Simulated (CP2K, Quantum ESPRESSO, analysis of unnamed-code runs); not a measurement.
# Levels of F_i (8-fold void) in LiF (Fm-3m), rung by rung (CP2K)

Question: at which Fermi levels does F_i (8-fold void) in LiF (Fm-3m) change its charge, and how much of the answer depends on the basis and the functional? The model is a cell of 64 host atoms with 1 F put in.

Program: CP2K 2026.2. Level of theory: CP2K Gaussian and plane waves DFT, PBEsol, SR-DZVP basis, GTH potentials; charged supercells in a uniform background, point-charge correction with alignment at far sites; the defect is named by its starting site, which the atom put in leaves on relaxing, at some charges or all; energies and band edges count from a defect-free reference that was run again at each level. Results are calculated unless marked as measured.

**1. The structure**

The cell holds 65 atoms: 32 Li and 33 F. Cell: a = 8.167 Å, b = 8.167 Å, c = 8.167 Å, α = 90.0°, β = 90.0°, γ = 90.0°. It derives from LiF (space group Fm-3m). Nearest the centre at fractional (0.624, 0.623, 0.130): F65 at 0.00 Å, F56 at 1.72 Å, Li51 at 1.74 Å, Li52 at 1.74 Å, Li50 at 1.74 Å, F55 at 1.75 Å, F53 at 1.75 Å, F54 at 1.76 Å.

Known beforehand: the electronic dielectric constant, 2.08, and the static one, 9.41, from a response run on this crystal (DFPT, PBEsol, Quantum ESPRESSO) at that run's own cell.

The cell's shortest repeat is 8.2 Å.

The lattice is that of the generated start and is not relaxed at this level, so the cell is under some stress. The defect cells started from host positions that belonged to a slightly different cell and were relaxed from there (far atoms can keep part of that offset, which is not corrected); the defect-free reference was therefore run again, with its atoms relaxed in this cell from the symmetric sites after random displacements of about 0.02 Å, and all energies, band edges, site potentials and the largest displacements by state count from it. The distances above are those of the first positions.

**2. Band edges**

Levels are counted from the valence top, which comes from the defect-free supercell, zone centre alone; the energy of the host comes from the defect-free supercell at the defects' own k-points, so that the host's part of the sampling error cancels.

The reference run again (same program, basis, grids and k-point as the defect cells; input and log not shown here) gives a total energy of -27618.511 eV, 0.357 eV below the mismatched cell, a highest filled level at -0.681 eV and a lowest empty one at 7.820 eV on its own zero.

The gap at this level is 8.50 eV.

Test of the sampling: at the zone centre alone the host's energy lies 3 meV an atom above its value on a dense mesh of the primitive cell, both taken in plane waves, close enough for the relaxations.

**3. Relaxing each charge state**

Each state starts from the atoms near the defect displaced at random, so that no symmetry of the ideal site is imposed. An odd electron count needs spin polarisation, and the total moment is held fixed to keep the state apart from its neighbours in spin. Charge −1 is shown in full.

Input file defect.inp:

```
&GLOBAL
  PROJECT defect
  RUN_TYPE GEO_OPT
  PRINT_LEVEL LOW
&END GLOBAL
&FORCE_EVAL
  METHOD QS
  &DFT
    BASIS_SET_FILE_NAME BASIS_MOLOPT
    POTENTIAL_FILE_NAME GTH_POTENTIALS
    CHARGE -1
    &MGRID
      CUTOFF 500
      REL_CUTOFF 45
      NGRIDS 5
    &END MGRID
    &QS
      METHOD GPW
      EPS_DEFAULT 1.0E-10
      EXTRAPOLATION USE_PREV_P
    &END QS
    &SCF
      SCF_GUESS ATOMIC
      EPS_SCF 1.0E-5
      MAX_SCF 150
      ADDED_MOS 16
      CHOLESKY OFF
      EPS_EIGVAL 1.0E-7
      &DIAGONALIZATION ON
        ALGORITHM STANDARD
      &END DIAGONALIZATION
      &MIXING ON
        METHOD BROYDEN_MIXING
        ALPHA 0.4
        BETA 1.5
        NBUFFER 8
      &END MIXING
      &SMEAR ON
        METHOD FERMI_DIRAC
        ELECTRONIC_TEMPERATURE [K] 116.045
      &END SMEAR
    &END SCF
    &XC
      &XC_FUNCTIONAL
        &GGA_X_PBE_SOL
        &END GGA_X_PBE_SOL
        &GGA_C_PBE_SOL
        &END GGA_C_PBE_SOL
      &END XC_FUNCTIONAL
    &END XC
    &PRINT
      &KPOINTS ON
      &END KPOINTS
      &MULLIKEN ON
        &EACH
          QS_SCF 0
          GEO_OPT 0
          CELL_OPT 0
          MD 0
        &END EACH
        ADD_LAST NUMERIC
      &END MULLIKEN
      &MO ON
        ENERGIES T
        OCCUPATION_NUMBERS T
        &EACH
          QS_SCF 0
          GEO_OPT 0
          CELL_OPT 0
          MD 0
        &END EACH
        ADD_LAST NUMERIC
      &END MO
      &E_DENSITY_CUBE ON
        STRIDE 2 2 2
        &EACH
          QS_SCF 0
          GEO_OPT 0
          CELL_OPT 0
          MD 0
        &END EACH
        ADD_LAST NUMERIC
      &END E_DENSITY_CUBE
      &V_HARTREE_CUBE ON
        STRIDE 2 2 2
        &EACH
          QS_SCF 0
          GEO_OPT 0
          CELL_OPT 0
          MD 0
        &END EACH
        ADD_LAST NUMERIC
      &END V_HARTREE_CUBE
    &END PRINT
  &END DFT
  &SUBSYS
    &CELL
      A 8.1668544000 0.0000000000 0.0000000000
      B 0.0000000000 8.1668544000 0.0000000000
      C 0.0000000000 0.0000000000 8.1668544000
      PERIODIC XYZ
    &END CELL
    &COORD
      Li  0.0385457281 0.0376028531 0.0384184000
      Li  0.0795201269 2.0762113903 2.0760252488
      Li  2.0618684967 0.0630762586 2.0980805723
      Li  2.0482566379 2.0674601196 -0.0086927341
      F   0.0379537281 0.0391098531 2.0545574000
      F   0.0851343582 2.0448072661 0.0256585650
      F   2.0222638093 0.0570653913 0.0727493394
      F   2.1006087828 2.0373449121 2.0548993243
      Li  0.0400837281 0.0386168531 4.0710524000
      Li  0.0395397281 2.0543608531 6.0867804000
      Li  2.0554257281 0.0385088531 6.0864784000
      Li  2.0545027281 2.0540638531 4.0705454000
      F   0.0380157281 0.0391998531 6.0866144000
      F   0.0380267281 2.0552488531 4.0705134000
      F   2.0539067281 0.0392198531 4.0704044000
      F   2.0539977281 2.0551698531 6.0865724000
      Li  0.0867375106 4.0624628032 0.0253573009
      Li  0.0130336977 6.0948211145 2.0133397427
      Li  2.0559742050 4.1049981009 2.0896394156
      Li  2.0535926358 6.1328599249 0.0235895615
      F   0.0399935710 4.0220849356 2.0639459871
      F   0.0174141118 6.0498685118 0.0123540644
      F   2.0417394103 4.1193906402 0.0424556353
      F   2.0507328980 6.0775237566 2.1034717185
      Li  0.0069155867 4.0543925745 4.0363821523
      Li  0.0388167281 6.0860198531 6.0858334000
      Li  2.0562343449 4.0895591628 6.0404784941
      Li  2.0550496895 6.0895648563 4.0205475483
      F   0.0379127281 4.0711098531 6.0866024000
      F   0.0033125625 6.0560957568 4.0886250833
      F   2.0594407658 4.0731656083 4.1202402342
      F   2.0316619989 6.1296391124 6.0723455667
      Li  4.0389741259 0.0229639763 0.0030904547
      Li  4.0855800287 2.0251060051 2.0164842469
      Li  6.0868000255 0.0869247569 2.0423426969
      Li  6.0441003747 2.0433703147 0.0606151985
      F   4.0705551352 0.0050325062 2.0912003631
      F   4.0449186413 2.0459873215 -0.0038955421
      F   6.0426144785 0.0168700162 0.0277576754
      F   6.0749702485 2.1019646044 2.0406428002
      Li  4.0661607066 0.0361946866 4.0214723118
      Li  4.0689277865 2.0101534746 6.0626538391
      Li  6.0873107281 0.0387818531 6.0867204000
      Li  6.1125570290 2.0930906399 4.0915213879
      F   4.0699447281 0.0391358531 6.0865754000
      F   4.0780250500 2.0237387255 4.0325783235
      F   6.0425988402 0.0353398963 4.0469641301
      F   6.1203721728 2.0425282177 6.0524399122
      Li  4.1044949517 4.0913428427 0.0076216824
      Li  4.1107801078 6.1078483862 2.0343068787
      Li  6.0952761419 4.0468741243 2.0107899907
      Li  6.0892813014 6.1330082054 0.0232777940
      F   4.0262361953 4.0711411960 2.0788373459
      F   4.0662412974 6.0519058569 0.0031601374
      F   6.0904738429 4.0856251791 0.0861666221
      F   6.1313791235 6.1085128037 2.0538241615
      Li  4.0476207189 4.0660778005 4.1153042847
      Li  4.0499801704 6.0764053459 6.0423122622
      Li  6.0979731594 4.0595240281 6.0391328985
      Li  6.0695001150 6.0484596254 4.0965557521
      F   4.0372586976 4.0549500480 6.1207080565
      F   4.0987347228 6.0589330099 4.0411001478
      F   6.0683759510 4.0387273610 4.1041365145
      F   6.0694758823 6.0521494687 6.0551569179
      F   5.0942231163 5.1047360726 1.1068859491
    &END COORD
    &KIND Li
      BASIS_SET DZVP-MOLOPT-SR-GTH-q3
      POTENTIAL GTH-PBE-q3
    &END KIND
    &KIND F
      BASIS_SET DZVP-MOLOPT-SR-GTH-q7
      POTENTIAL GTH-PBE-q7
    &END KIND
    &PRINT
      &ATOMIC_COORDINATES ON
      &END ATOMIC_COORDINATES
      &CELL ON
      &END CELL
    &END PRINT
  &END SUBSYS
  &PRINT
    &FORCES ON
    &END FORCES
  &END PRINT
&END FORCE_EVAL
&MOTION
  &GEO_OPT
    OPTIMIZER BFGS
    MAX_ITER 80
    MAX_FORCE [eV*angstrom^-1] 0.04
    RMS_FORCE [eV*angstrom^-1] 0.04
    MAX_DR 5.0E-2
    RMS_DR 3.0E-2
  &END GEO_OPT
  &PRINT
    &TRAJECTORY ON
    &END TRAJECTORY
    &CELL ON
    &END CELL
    &FORCES ON
    &END FORCES
    &RESTART OFF
    &END RESTART
    &RESTART_HISTORY OFF
    &END RESTART_HISTORY
  &END PRINT
&END MOTION
```

Started as:

```bash
$ OMP_NUM_THREADS=1 cp2k.psmp -i defect.inp -o defect.out
```

Numbers of over 12 decimals in the logs are rounded to 6 here.

Log:

```text
CP2K| version string:                                       CP2K version 2026.2
 CP2K| Input file name                                                defect.inp

[...]
GLOBAL| Basis set file name                                        BASIS_MOLOPT
 GLOBAL| Potential file name                                      GTH_POTENTIALS
[...]
GLOBAL| Project name                                                     defect
 GLOBAL| Run type                                                        GEO_OPT
[...]
GLOBAL| Total number of message passing processes                             1
 GLOBAL| Number of threads for this process                                    1
[...]
CELL| Volume [angstrom^3]:                                           544.708859
 CELL| Vector a [angstrom]:       8.167     0.000     0.000   |a| =     8.166854
 CELL| Vector b [angstrom]:       0.000     8.167     0.000   |b| =     8.166854
 CELL| Vector c [angstrom]:       0.000     0.000     8.167   |c| =     8.166854
 CELL| Angle (b,c), alpha [degree]:                                    90.000000
 CELL| Angle (a,c), beta  [degree]:                                    90.000000
 CELL| Angle (a,b), gamma [degree]:                                    90.000000
 CELL| Numerically orthorhombic:                                             YES
 CELL| Periodicity                                                           XYZ

[...]
TOTAL NUMBERS AND MAXIMUM NUMBERS

  Total number of            - Atomic kinds:                                   2
                             - Atoms:                                         65
                             - Shell sets:                                    65
                             - Shells:                                       293
                             - Primitive Cartesian functions:                325
                             - Cartesian basis functions:                    654
                             - Spherical basis functions:                    621

  Maximum angular momentum of- Orbital basis functions:                        2
                             - Local part of the GTH pseudopotential:          6
                             - Non-local part of the GTH pseudopotential:      0

 MODULE QUICKSTEP: ATOMIC COORDINATES IN ANGSTROM

   Atom Kind Element         X             Y             Z       Z(eff)     Mass
[... as in the input ...]

 SCF PARAMETERS         Density guess:                                    ATOMIC
                        --------------------------------------------------------
                        max_scf:                                             150
                        max_scf_history:                                       0
                        max_diis:                                              4
                        --------------------------------------------------------
                        eps_scf:                                        1.00E-05
                        eps_scf_history:                                0.00E+00
                        eps_diis:                                       1.00E-01
                        eps_eigval:                                     1.00E-07
                        --------------------------------------------------------
                        level_shift [a.u.]:                             0.000000
                        added MOs                                        16    0
                        --------------------------------------------------------
                        Mixing method:                            BROYDEN_MIXING
                                                charge density mixing in g-space
                        --------------------------------------------------------
                        Smear method:                                FERMI_DIRAC
                        Electronic temperature [K]:                        116.0
                        Electronic temperature [a.u.]:                  3.67E-04
                        Accuracy threshold:                             1.00E-10
                        --------------------------------------------------------
                        No outer SCF

 BFGS| Use rational function optimization for step estimation:                NO
 BFGS| Use model Hessian for initial guess:                                  YES
 BFGS| Restart Hessian:                                                       NO
 BFGS| Trust radius:                                                       0.472

[...]
***                     STARTING GEOMETRY OPTIMIZATION                      ***
 ***                                   BFGS                                  ***
[...]
Extrapolation method: initial_guess

 Number of electrons:                                                        328
 Number of occupied orbitals:                                                164
 Number of molecular orbitals:                                               180

 Number of orbital functions:                                                621
 Number of independent orbital functions:                                    621

 SCF WAVEFUNCTION OPTIMIZATION

  Step     Update method    Convergence         Total energy    Change
[...]
OPT| Convergence limit for maximum step size                       0.0500000000
 OPT| Maximum step size is converged                                         YES
 OPT|
 OPT| RMS step size                                                 0.0014780064
 OPT| Convergence limit for RMS step size                           0.0300000000
 OPT| RMS step size is converged                                             YES
 OPT|
 OPT| Maximum gradient                                              0.0006200111
 OPT| Convergence limit for maximum gradient                        0.0007778762
 OPT| Maximum gradient is converged                                          YES
 OPT|
 OPT| RMS gradient                                                  0.0000985092
 OPT| Convergence limit for RMS gradient                            0.0007778762
 OPT| RMS gradient is converged                                              YES
 OPT| **************************************************************************

[...]
***                    GEOMETRY OPTIMIZATION COMPLETED                      ***
[...]
write_final_structure: Optimization converged, writing XYZ file gladly:
  defect-FINAL-1_19.xyz

 write_final_structure: Optimization converged, writing CIF file gladly:
  defect-FINAL-1_19.cif

 write_final_structure: Done!

                    Reevaluating energy at the minimum

 Extrapolation method: previous_p

 Number of electrons:                                                        328
 Number of occupied orbitals:                                                164
 Number of molecular orbitals:                                               180

 Number of orbital functions:                                                621
 Number of independent orbital functions:                                    621

 SCF WAVEFUNCTION OPTIMIZATION

  Step     Update method    Convergence         Total energy    Change
  ------------------------------------------------------------------------------
     1 Broy./Diag. 0.40E+00     0.00000715     -1038.9473528249 -1.04E+03

  *** SCF run converged in     1 steps ***

  Electronic density on regular grids:       -327.9999999827        0.0000000173
  Core density on regular grids:              326.9999999793       -0.0000000207
  Total charge density on r-space grids:       -1.0000000034
  Total charge density g-space grids:          -1.0000000034

  Overlap energy of the core charge distribution:               5.26e-12
  Self energy of the core charge distribution:              -2325.418530
  Core Hamiltonian energy:                                    611.082551
  Hartree energy:                                             887.021833
  Exchange-correlation energy:                               -211.633206
  Electronic entropic energy:                                  -0.000000
  Fermi energy:                                                 0.281198

  Total energy:                                             -1038.947353
  Total energy (extrapolated to T->0):                      -1038.947353

 MO| EIGENVALUES AND OCCUPATION NUMBERS
 MO|
 MO|  Index      Eigenvalue [a.u.]        Eigenvalue [eV]             Occupation
 [... lower levels ...]
 MO|    155              -0.016678              -0.453845               2.000000
 MO|    156              -0.016084              -0.437675               2.000000
 MO|    157              -0.015347              -0.417600               2.000000
 MO|    158              -0.014484              -0.394142               2.000000
 MO|    159              -0.014319              -0.389642               2.000000
 MO|    160              -0.013994              -0.380796               2.000000
 MO|    161              -0.012748              -0.346903               2.000000
 MO|    162               0.025669               0.698496               2.000000
 MO|    163               0.029395               0.799880               2.000000
 MO|    164               0.033499               0.911550               2.000000
[...]
MO|    176               0.407403              11.085988               0.000000
 MO|    177               0.408100              11.104972               0.000000
 MO|    178               0.408891              11.126493               0.000000
 MO|    179               0.414714              11.284955               0.000000
 MO|    180               0.415505              11.306475               0.000000
 MO| Sum:                                                             328.000000
 MO| E(Fermi):            0.281198 a.u.          7.651795 eV
 MO| Band gap:            0.259417 a.u.          7.059093 eV

 The electron density is written in Cube    file format to the file:

 defect-ELECTRON_DENSITY-1_19.cube

 !-----------------------------------------------------------------------------!
                     Mulliken Population Analysis

 #  Atom  Element  Kind  Atomic population                           Net charge
       1     Li       1          2.356698                              0.643302
       2     Li       1          2.360651                              0.639349
       3     Li       1          2.360226                              0.639774
       4     Li       1          2.356889                              0.643111
       5     F        2          7.668477                             -0.668477
       6     F        2          7.669943                             -0.669943
       7     F        2          7.670502                             -0.670502
       8     F        2          7.669210                             -0.669210
       9     Li       1          2.319324                              0.680676
      10     Li       1          2.320136                              0.679864
[...]
61     F        2          7.682409                             -0.682409
      62     F        2          7.684558                             -0.684558
      63     F        2          7.684203                             -0.684203
      64     F        2          7.682126                             -0.682126
      65     F        2          7.679829                             -0.679829
 # Total charge                            328.000000                 -1.000000

 !-----------------------------------------------------------------------------!

 ENERGY| Total FORCE_EVAL ( QS ) energy [hartree]          -1038.947353
```

Elapsed: 61 min, on 1 thread of Arm Neoverse V1, shared host; peak memory 1.4 GiB.

The trajectory file begins after the first move, so step 0 below is not the start; the moves count from the displaced start. The last entry is the final structure solved once more.

[end of part 1 of 2]

[Logs are printed without paths, hosts, clocks, repeated set-up lines and the standing remarks that a program may print on its own settings, such as how far it seeks lower states.]

[Hosts, paths, dates, database ids (printed as entryN), source tags and the programs' standing remarks are cut or masked in the printed files.]

[For some hosts the program warned that the k-mesh of the response run may be too coarse for force constants and the static dielectric constant; such warnings are not shown here.]

[Charge tables in the logs are Mulliken or Hirshfeld populations, whose sizes and signs can differ; where basis functions stand at a vacancy, SIESTA counts their charge against the missing atom's valence.]

[In relaxation paths of CP2K, step 0 can be the structure after the first move, since the trajectory file begins there, and the last row can be the final structure solved once more.]

[This study's Quantum ESPRESSO runs used version 7.5.]
